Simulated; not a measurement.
**hypothetical GdNiN: parallel and opposed starts**

Aim: find out whether hypothetical GdNiN carries moments, and which collinear order costs least.

Calculated with an electronic-structure code; PBE with U = 6 eV on Gd f and U = 6 eV on Ni d; plane-wave spin-polarised DFT, collinear, default PAW files, relaxation of atoms and cell.

Report form: the programs' logs are mostly left out.

In doubt: warnings of the run leave room for a lower electronic state (step 2), so energies may not be the lowest and differences between runs may mislead.

### 1. Starting point

The structure is hexagonal, space group P-6m2 (No. 187). Conventional cell: a = 3.990 Å, b = 3.990 Å, c = 3.833 Å, α = 90.00°, β = 90.00°, γ = 120.00°. Nearest to Gd lie 6 Ni at 3.00 Å and 6 N at 3.00 Å. Nearest to N lie 3 Ni at 2.30 Å and 6 Gd at 3.00 Å. Ni has 3 N at 2.30 Å nearest. invented: GdPPt (P-6m2) with N for P, Ni for Pt. Farther neighbours and most contacts between anions are not listed.

Structure file:

```cif
data_structure
_symmetry_space_group_name_H-M 'P-6m2'
_symmetry_Int_Tables_number 187
_cell_length_a 3.9904
_cell_length_b 3.9904
_cell_length_c 3.8332
_cell_angle_alpha 90.000
_cell_angle_beta 90.000
_cell_angle_gamma 120.000
_cell_volume 52.86
loop_
_atom_site_label
_atom_site_type_symbol
_atom_site_symmetry_multiplicity
_atom_site_Wyckoff_symbol
_atom_site_fract_x
_atom_site_fract_y
_atom_site_fract_z
_atom_site_occupancy
Gd1 Gd 1 a 0.00000 0.00000 0.00000 1
N1 N 1 f 0.66667 0.33333 0.50000 1
Ni1 Ni 1 d 0.33333 0.66667 0.50000 1
```

### 2. Coarse relaxation

Lattice and positions are set free, within the symmetry that the program keeps.

The input, input.yaml:

```yaml
crystal:
  lattice:
    - [3.99037, 0.0, 0.0]
    - [-1.995185, 3.455762, 0.0]
    - [0.0, 0.0, 3.833185]
  atoms:
    - { symbol: Gd, position: [0.0, 0.0, 0.0], spin: 7.0 }
    - { symbol: "N", position: [0.66666667, 0.33333333, 0.5] }
    - { symbol: Ni, position: [0.33333333, 0.66666667, 0.5], spin: 2.0 }
magnetization:
  spin_polarized: true
kpoints:
  mp_grid: { grid: [6, 6, 6] }
hamiltonian:
  xc: pbe
  hubbard:
    sites:
      - { species: Gd, l: f, u_eff: 6.0 }
      - { species: Ni, l: d, u_eff: 6.0 }
    projectors: ortho-atomic
scf:
  occupations: { method: fermi_dirac, width: 0.05 }
  lower_state_search: "off"
relax:
  adjacent_minimum: "off"
  f_tol: 0.05
  max_steps: 40
  cell: { stress_tol: 0.5 }
```

The run is started by

```bash
> dft run input.yaml --threads 2 --pin off --max-ram 5120MiB --backend cpu --events-out ev --progress --plain --runs-dir out
```

The job ended after 2.4 min (2 threads of Arm Neoverse V2, shared host; peak memory 0.57 GiB; 4.6 min of CPU time).

Step by step:

| step | energy less that of the first step (eV) | largest force component (eV/Å) | pressure (GPa) | volume (Å³) |
| --- | --- | --- | --- | --- |
| 1 | 0.0000 | 0.0000 | -15.97 | 52.86 |
| 2 | -0.5449 | 0.0000 | -8.40 | 46.05 |
| 3 | -0.7625 | 0.0000 | 1.26 | 40.42 |
| 4 | -0.7620 | 0.0000 | -1.06 | 41.03 |
| 5 | -0.7637 | 0.0000 | -0.02 | 40.76 |
| 6* | -0.7540 | 0.0000 | -0.24 | 40.76 |

Relaxation steps marked * repeat the geometry before them on a plane-wave basis chosen anew for their cell, so energy and pressure can jump there.

The run keeps the 12 symmetry operations that it works with, so distortions that break them were not tested.

| conventional cell, symmetrised | before | after | change |
| --- | --- | --- | --- |
| a (Å) | 3.990 | 3.652 | -8.5 % |
| b (Å) | 3.990 | 3.652 | -8.5 % |
| c (Å) | 3.833 | 3.528 | -8.0 % |
| volume (Å³/atom) | 17.62 | 13.59 | -22.9 % |

Final coordinates:

```cif
data_structure
_symmetry_space_group_name_H-M 'P 1'
_symmetry_Int_Tables_number 1
_cell_length_a 3.6524
_cell_length_b 3.6524
_cell_length_c 3.5277
_cell_angle_alpha 90.000
_cell_angle_beta 90.000
_cell_angle_gamma 120.000
_cell_volume 40.76
loop_
_atom_site_label
_atom_site_type_symbol
_atom_site_fract_x
_atom_site_fract_y
_atom_site_fract_z
_atom_site_occupancy
Gd1 Gd 0.00000 0.00000 0.00000 1
N2 N 0.66667 0.33333 0.50000 1
Ni3 Ni 0.33333 0.66667 0.50000 1
```

The relaxation ends with a pressure of -0.24 GPa.

### 3. Relaxation

This relaxation starts from the cell in which the run before ended, with a plane-wave basis chosen for that cell.

input.yaml, the sections that differ from step 2:

```yaml
crystal:
  lattice:
    - [3.65243787, 0.0, 0.0]
    - [-1.82621894, 3.16310398, 0.0]
    - [0.0, 0.0, 3.52768064]
  atoms:
    - { symbol: Gd, position: [0.0, 0.0, 0.0], spin: 7.0 }
    - { symbol: "N", position: [0.66666667, 0.33333333, 0.5] }
    - { symbol: Ni, position: [0.33333333, 0.66666667, 0.5], spin: 2.0 }
kpoints:
  mp_grid: { grid: [10, 10, 10] }
relax:
  adjacent_minimum: "off"
  f_tol: 0.01
  max_steps: 60
  cell: {}
# magnetization, hamiltonian, scf: as in step 2
```

Run time: 47 s. Hardware: 2 threads; peak memory 0.56 GiB; 89 s of CPU time.

The steps of the relaxation:

| step | energy less that of the first step (eV) | largest force component (eV/Å) | pressure (GPa) | volume (Å³) |
| --- | --- | --- | --- | --- |
| 1 | 0.0000 | 0.0000 | -0.22 | 40.76 |
| 2 | -0.0002 | 0.0000 | -0.08 | 40.72 |
| 3 | -0.0002 | 0.0000 | 0.02 | 40.70 |
| 4* | -0.0001 | 0.0000 | 0.01 | 40.70 |

Relaxation steps marked * repeat the geometry before them on a plane-wave basis chosen anew for their cell, so energy and pressure can jump there.

The run keeps the 12 symmetry operations that it works with, so distortions that break them were not tested.

| conventional cell, symmetrised | before | after | change |
| --- | --- | --- | --- |
| a (Å) | 3.652 | 3.648 | -0.1 % |
| b (Å) | 3.652 | 3.648 | -0.1 % |
| c (Å) | 3.528 | 3.531 | +0.1 % |
| volume (Å³/atom) | 13.59 | 13.57 | -0.1 % |

The relaxed structure:

```cif
data_structure
_symmetry_space_group_name_H-M 'P 1'
_symmetry_Int_Tables_number 1
_cell_length_a 3.6481
_cell_length_b 3.6481
_cell_length_c 3.5312
_cell_angle_alpha 90.000
_cell_angle_beta 90.000
_cell_angle_gamma 120.000
_cell_volume 40.70
loop_
_atom_site_label
_atom_site_type_symbol
_atom_site_fract_x
_atom_site_fract_y
_atom_site_fract_z
_atom_site_occupancy
Gd1 Gd 0.00000 0.00000 0.00000 1
N2 N 0.66667 0.33333 0.50000 1
Ni3 Ni 0.33333 0.66667 0.50000 1
```

The cell shrank by 0.1 % in volume.

### 4. Start 1: ferro ++

The first start has every moment pointing the same way.

input.yaml, the sections that differ from step 3:

```yaml
crystal:
  lattice:
    - [3.64810652, 0.0, 0.0]
    - [-1.82405326, 3.15935292, 0.0]
    - [0.0, 0.0, 3.53122583]
  atoms:
    - { symbol: Gd, position: [0.0, 0.0, 0.0], spin: 7.0 }
    - { symbol: "N", position: [0.66666667, 0.33333333, 0.5] }
    - { symbol: Ni, position: [0.33333333, 0.66666667, 0.5], spin: 2.0 }
scf:
  occupations: { method: fermi_dirac, width: 0.05 }
checkpoint:
  write: ground.run
  compress: false
  write_wavefunctions: false
  write_every: 100000
output:
  write_density: true
  write_potential: true
  elf: true
  volumetric_format: npy
# magnetization, kpoints, hamiltonian: as in step 3
# relax: removed
```

The job ended after 2.5 min (2 threads; peak memory 1.5 GiB).

Site moment by atom:

| atom | site moment (μB) |
| --- | --- |
| Gd1 | 7.05 |
| N2 | -0.08 |
| Ni3 | -0.12 |

The run ends ferromagnetic, with moments up to 7.05 μB; some typed moments fell under 0.15 μB.

Spin density in the ab plane at fractional z = 0.500, with atoms of N and Ni within 0.2 Å of it.

Ten even steps from '0' (-0.38 e/Å³) to '9' (0.01 e/Å³), each cell a mean:
```
99999999999999
99999999999999
99998778999999
99973158999999
99950069999999
99853589999999
99988999998999
99999999988899
99999999877899
99999998878899
99999998888999
99999999999999
99999999999999
99999999999999
```
Columns run along a (3.6 Å), rows up along b (3.6 Å). Atoms in or near the plane, at fractional coordinates: N at (0.67, 0.33), Ni at (0.33, 0.67).

Valence density in the ab plane at fractional z = 0.500, with atoms of N and Ni within 0.2 Å of it. It is the smooth field of the valence electrons, not physical close to the nuclei.

Values in e/Å³, 14 rows by 14 columns, each cell a mean:
```
 0  0  0  0  0  1  1  1  1  0  0  0  0  0
 0  0  0  1  1  3  3  2  1  0  0  0  0  0
 0  0  0  2  6 13 12  5  1  0  0  0  0  0
 0  0  1  9 28 41 22  6  1  0  0  0  0  0
 0  1  3 19 46 44 15  3  1  0  0  0  0  0
 0  1  5 19 29 19  5  1  1  1  1  1  1  1
 1  1  3  7  7  3  1  1  1  1  2  2  1  1
 0  1  1  2  2  1  1  1  2  3  3  2  1  1
 0  0  1  1  0  0  1  1  3  3  3  2  1  1
 0  0  0  0  0  0  1  2  3  3  3  2  1  0
 0  0  0  0  0  0  1  2  3  3  2  1  0  0
 0  0  0  0  0  0  1  1  2  1  1  0  0  0
 0  0  0  0  0  0  1  1  1  1  0  0  0  0
 0  0  0  0  0  0  0  1  0  0  0  0  0  0
```
Columns run along a (3.6 Å), rows up along b (3.6 Å). Atoms in or near the plane, at fractional coordinates: N at (0.67, 0.33), Ni at (0.33, 0.67).

ELF in the ab plane at fractional z = 0.500, with atoms of N and Ni within 0.2 Å of it. It is the smooth field of the valence electrons, not physical close to the nuclei.

Ten even steps from '_' (0.06) to '@' (0.79), each cell a mean:
```
__..::::............::..____
..::::::::::::::..::::..____
::::::::--====--::::::::....
::..::==**##++--::..::------
::..::++%%##++::..::++****==
....--++**++::..::**%%@@%%**
....::----::..::##@@@@@@@@##
....::::::..::##@@##**%%@@##
::..::::..::##@@**..::%%@@**
::::::::::++@@@@==..==@@%%++
::::::::--##@@@@****%%@@**--
........==##@@@@@@@@@@**--..
______..--++##%%%%##++--..__
____..::::------------::____
```
Columns run along a (3.6 Å), rows up along b (3.6 Å). Atoms in or near the plane, at fractional coordinates: N at (0.67, 0.33), Ni at (0.33, 0.67).

### 5. Run 2 (ferri +−)

Now an order with opposed moments, at the same cutoff and smearing.

To compare like with like, the orbital state of the lowest run so far is carried over.

The input, input.yaml:

```yaml
crystal:
  lattice:
    - [3.64810652, 0.0, 0.0]
    - [-1.82405326, 3.15935292, 0.0]
    - [0.0, 0.0, 3.53122583]
  atoms:
    - { symbol: Gd, position: [0.0, 0.0, 0.0], spin: 7.0 }
    - { symbol: "N", position: [0.66666667, 0.33333333, 0.5] }
    - { symbol: Ni, position: [0.33333333, 0.66666667, 0.5], spin: -2.0 }
magnetization:
  spin_polarized: true
kpoints:
  mp_grid: { grid: [10, 10, 10] }
hamiltonian:
  xc: pbe
  hubbard:
    occupation_matrices:
      a0_more:
        matrix:
          - [0.998, 0.0, 0.0, 0.0, 0.0, 0.0, 0.0]
          - [0.0, 0.998, 0.0, 0.0, 0.0, 0.0, 0.0]
          - [0.0, 0.0, 0.998, 0.0, 0.0, 0.0, 0.0]
          - [0.0, 0.0, 0.0, 0.998, 0.0, 0.0, 0.0]
          - [0.0, 0.0, 0.0, 0.0, 0.998, 0.0, 0.0]
          - [0.0, 0.0, 0.0, 0.0, 0.0, 0.998, 0.0]
          - [0.0, 0.0, 0.0, 0.0, 0.0, 0.0, 0.998]
      a0_less:
        matrix:
          - [0.0055, 0.0, 0.0, 0.0, 0.0, 0.0, 0.0]
          - [0.0, 0.0069, 0.0, 0.0, 0.0, 0.0, 0.0]
          - [0.0, 0.0, 0.0069, 0.0, 0.0, 0.0, 0.0]
          - [0.0, 0.0, 0.0, 0.0101, 0.0, 0.0, 0.0]
          - [0.0, 0.0, 0.0, 0.0, 0.0101, 0.0, 0.0]
          - [0.0, 0.0, 0.0, 0.0, 0.0, 0.0035, 0.0]
          - [0.0, 0.0, 0.0, 0.0, 0.0, 0.0, 0.0045]
      a2_more:
        matrix:
          - [0.8596, 0.0, 0.0, 0.0, 0.0]
          - [0.0, 0.9514, 0.0, 0.0, 0.0]
          - [0.0, 0.0, 0.9514, 0.0, 0.0]
          - [0.0, 0.0, 0.0, 0.9123, 0.0]
          - [0.0, 0.0, 0.0, 0.0, 0.9123]
      a2_less:
        matrix:
          - [0.8064, 0.0, 0.0, 0.0, 0.0]
          - [0.0, 0.9416, 0.0, 0.0, 0.0]
          - [0.0, 0.0, 0.9416, 0.0, 0.0]
          - [0.0, 0.0, 0.0, 0.8922, 0.0]
          - [0.0, 0.0, 0.0, 0.0, 0.8922]
    sites:
      - { site: 0, l: f, u_eff: 6.0, starting_ns: [{ spin: up, occupation_matrix: a0_more }, { spin: down, occupation_matrix: a0_less }] }
      - { site: 2, l: d, u_eff: 6.0, starting_ns: [{ spin: up, occupation_matrix: a2_less }, { spin: down, occupation_matrix: a2_more }] }
    projectors: ortho-atomic
scf:
  occupations: { method: fermi_dirac, width: 0.05 }
  lower_state_search: "off"
checkpoint:
  write: ground.run
  compress: false
  write_wavefunctions: false
  write_every: 100000
```

Run time: 15 s. Hardware: 2 threads; peak memory 0.5 GiB; 29 s of CPU time.

Site moment by atom:

| atom | site moment (μB) |
| --- | --- |
| Gd1 | 7.05 |
| N2 | -0.08 |
| Ni3 | -0.12 |

The run ends ferromagnetic, with moments up to 7.05 μB; some typed moments fell under 0.15 μB.

### 6. Start 3: antiferro q=(0,1/2,1/2) +−+−

Wavevectors q are in fractions of the reciprocal vectors of the first cell as typed.

To compare like with like, the orbital state of the lowest run so far is carried over.

The cell is doubled to 6 atoms to hold this order.

Edit input.yaml of step 5 so:

```diff
@@ -3,8 +3,11 @@
     - [3.64810652, 0.0, 0.0]
-    - [-1.82405326, 3.15935292, 0.0]
-    - [0.0, 0.0, 3.53122583]
+    - [-3.64810652, 6.31870584, 0.0]
+    - [-1.82405326, 3.15935292, 3.53122583]
   atoms:
     - { symbol: Gd, position: [0.0, 0.0, 0.0], spin: 7.0 }
-    - { symbol: "N", position: [0.66666667, 0.33333333, 0.5] }
-    - { symbol: Ni, position: [0.33333333, 0.66666667, 0.5], spin: -2.0 }
+    - { symbol: Gd, position: [0.0, 0.5, 0.0], spin: -7.0 }
+    - { symbol: "N", position: [0.66666667, 0.916666665, 0.5] }
+    - { symbol: "N", position: [0.66666667, 0.416666665, 0.5] }
+    - { symbol: Ni, position: [0.33333333, 0.083333335, 0.5], spin: 2.0 }
+    - { symbol: Ni, position: [0.33333333, 0.583333335, 0.5], spin: -2.0 }
 magnetization:
@@ -12,3 +15,3 @@
 kpoints:
-  mp_grid: { grid: [10, 10, 10] }
+  mp_grid: { grid: [10, 5, 10] }
 hamiltonian:
@@ -51,3 +54,5 @@
       - { site: 0, l: f, u_eff: 6.0, starting_ns: [{ spin: up, occupation_matrix: a0_more }, { spin: down, occupation_matrix: a0_less }] }
-      - { site: 2, l: d, u_eff: 6.0, starting_ns: [{ spin: up, occupation_matrix: a2_less }, { spin: down, occupation_matrix: a2_more }] }
+      - { site: 1, l: f, u_eff: 6.0, starting_ns: [{ spin: up, occupation_matrix: a0_less }, { spin: down, occupation_matrix: a0_more }] }
+      - { site: 4, l: d, u_eff: 6.0, starting_ns: [{ spin: up, occupation_matrix: a2_more }, { spin: down, occupation_matrix: a2_less }] }
+      - { site: 5, l: d, u_eff: 6.0, starting_ns: [{ spin: up, occupation_matrix: a2_less }, { spin: down, occupation_matrix: a2_more }] }
     projectors: ortho-atomic
```

Run time: 75 s. Hardware: 2 threads; peak memory 1.2 GiB; 2.4 min of CPU time.

Site moment by atom:

| atom | site moment (μB) |
| --- | --- |
| Gd1 | 7.01 |
| Gd2 | -7.01 |
| N3 | 0.00 |
| N4 | 0.00 |
| Ni5 | 0.00 |
| Ni6 | 0.00 |

The run ends antiferromagnetic, with moments up to 7.01 μB; some typed moments fell under 0.15 μB, 7.09 meV an atom above the first run in free energy.

### 7. Start 4: antiferro q=(0,1/2,0) +−−+

The density is converged from the given moments; the state reached depends on that start.

To compare like with like, the orbital state of the lowest run so far is carried over.

This order needs a doubled cell of 6 atoms.

This run holds the same structure in another cell (c 5.077 → 3.531 Å, α 44.1 → 90.0°, β 111.1 → 90.0°).

Edit input.yaml of step 6 so:

```diff
@@ -4,3 +4,3 @@
     - [-3.64810652, 6.31870584, 0.0]
-    - [-1.82405326, 3.15935292, 3.53122583]
+    - [0.0, 0.0, 3.53122583]
   atoms:
@@ -8,6 +8,6 @@
     - { symbol: Gd, position: [0.0, 0.5, 0.0], spin: -7.0 }
-    - { symbol: "N", position: [0.66666667, 0.916666665, 0.5] }
-    - { symbol: "N", position: [0.66666667, 0.416666665, 0.5] }
-    - { symbol: Ni, position: [0.33333333, 0.083333335, 0.5], spin: 2.0 }
-    - { symbol: Ni, position: [0.33333333, 0.583333335, 0.5], spin: -2.0 }
+    - { symbol: "N", position: [0.66666667, 0.166666665, 0.5] }
+    - { symbol: "N", position: [0.66666667, 0.666666665, 0.5] }
+    - { symbol: Ni, position: [0.33333333, 0.333333335, 0.5], spin: -2.0 }
+    - { symbol: Ni, position: [0.33333333, 0.833333335, 0.5], spin: 2.0 }
 magnetization:
@@ -55,4 +55,4 @@
       - { site: 1, l: f, u_eff: 6.0, starting_ns: [{ spin: up, occupation_matrix: a0_less }, { spin: down, occupation_matrix: a0_more }] }
-      - { site: 4, l: d, u_eff: 6.0, starting_ns: [{ spin: up, occupation_matrix: a2_more }, { spin: down, occupation_matrix: a2_less }] }
-      - { site: 5, l: d, u_eff: 6.0, starting_ns: [{ spin: up, occupation_matrix: a2_less }, { spin: down, occupation_matrix: a2_more }] }
+      - { site: 4, l: d, u_eff: 6.0, starting_ns: [{ spin: up, occupation_matrix: a2_less }, { spin: down, occupation_matrix: a2_more }] }
+      - { site: 5, l: d, u_eff: 6.0, starting_ns: [{ spin: up, occupation_matrix: a2_more }, { spin: down, occupation_matrix: a2_less }] }
     projectors: ortho-atomic
```

The job ended after 60 s (2 threads; peak memory 0.96 GiB; 1.9 min of CPU time).

The run ends antiferromagnetic, with moments up to 7.01 μB; some typed moments fell under 0.15 μB, 6.61 meV an atom above the first run in free energy.

### 8. Ranking

Lowest of the starts tried; no proof of the ground state; magnetic atoms are those with over 0.25 μB in the lowest state with moments; «order kept» is no where a typed moment turned over or fell under 0.15 μB. Ranking, by row:

| typed order | final state | order kept | energy over the lowest (meV an atom) | energy (meV a magnetic atom) | largest moment (μB) | net moment (μB a cell) | atoms |
| --- | --- | --- | --- | --- | --- | --- | --- |
| ferro ++ | ferromagnetic | no | 0 | 0 | 7.047 | 7.118 | 3 |
| ferri +- | ferromagnetic | no | 0 | 0 | 7.047 | 7.118 | 3 |
| antiferro q=(0,1/2,0) +--+ | antiferromagnetic | no | 6.608 | 19.82 | 7.009 | 0 | 6 |
| antiferro q=(0,1/2,1/2) +-+- | antiferromagnetic | no | 7.095 | 21.28 | 7.006 | 0 | 6 |

### 9. Summary of results

```json
{"lowest state found": "ferromagnetic (typed ferro ++)", "largest site moment in that state": "7.05 μB", "net moment a cell in that state": "7.12 μB", "next state": "antiferromagnetic, 19.8 meV a magnetic atom higher"}
```

**Reading.** Of the runs that finished, the ferromagnetic state from the start «ferro ++» lies lowest, with moments up to 7.05 μB, 20 meV a magnetic atom below the next, an antiferromagnetic state. Over both relaxations the volume changed by -23.0 %. The shortest Ni–Ni distance went from 3.83 to 3.53 Å.

**Limits.** Only free energies at a smearing of 0.05 eV are compared; with states at the Fermi level the differences shift at zero width. Only the starts of this study were tried, which is no proof of the ground state: further patterns and wavevectors are not in the ranking. The 4f shell is half filled, so it carries no orbital moment to first order.

[Logs and program files are shortened in this print: banners, set-up blocks, solver, clock and traceback lines can be left out without a mark of their own.]

[Logs are printed without paths, hosts, clocks, repeated set-up lines and the standing remarks that a program may print on its own settings, such as how far it seeks lower states.]

[Hosts, paths, dates, database ids (printed as entryN), source tags and the programs' standing remarks are cut or masked in the printed files.]

[Where a cell is said to come from a database of computed structures, the database is the Materials Project.]
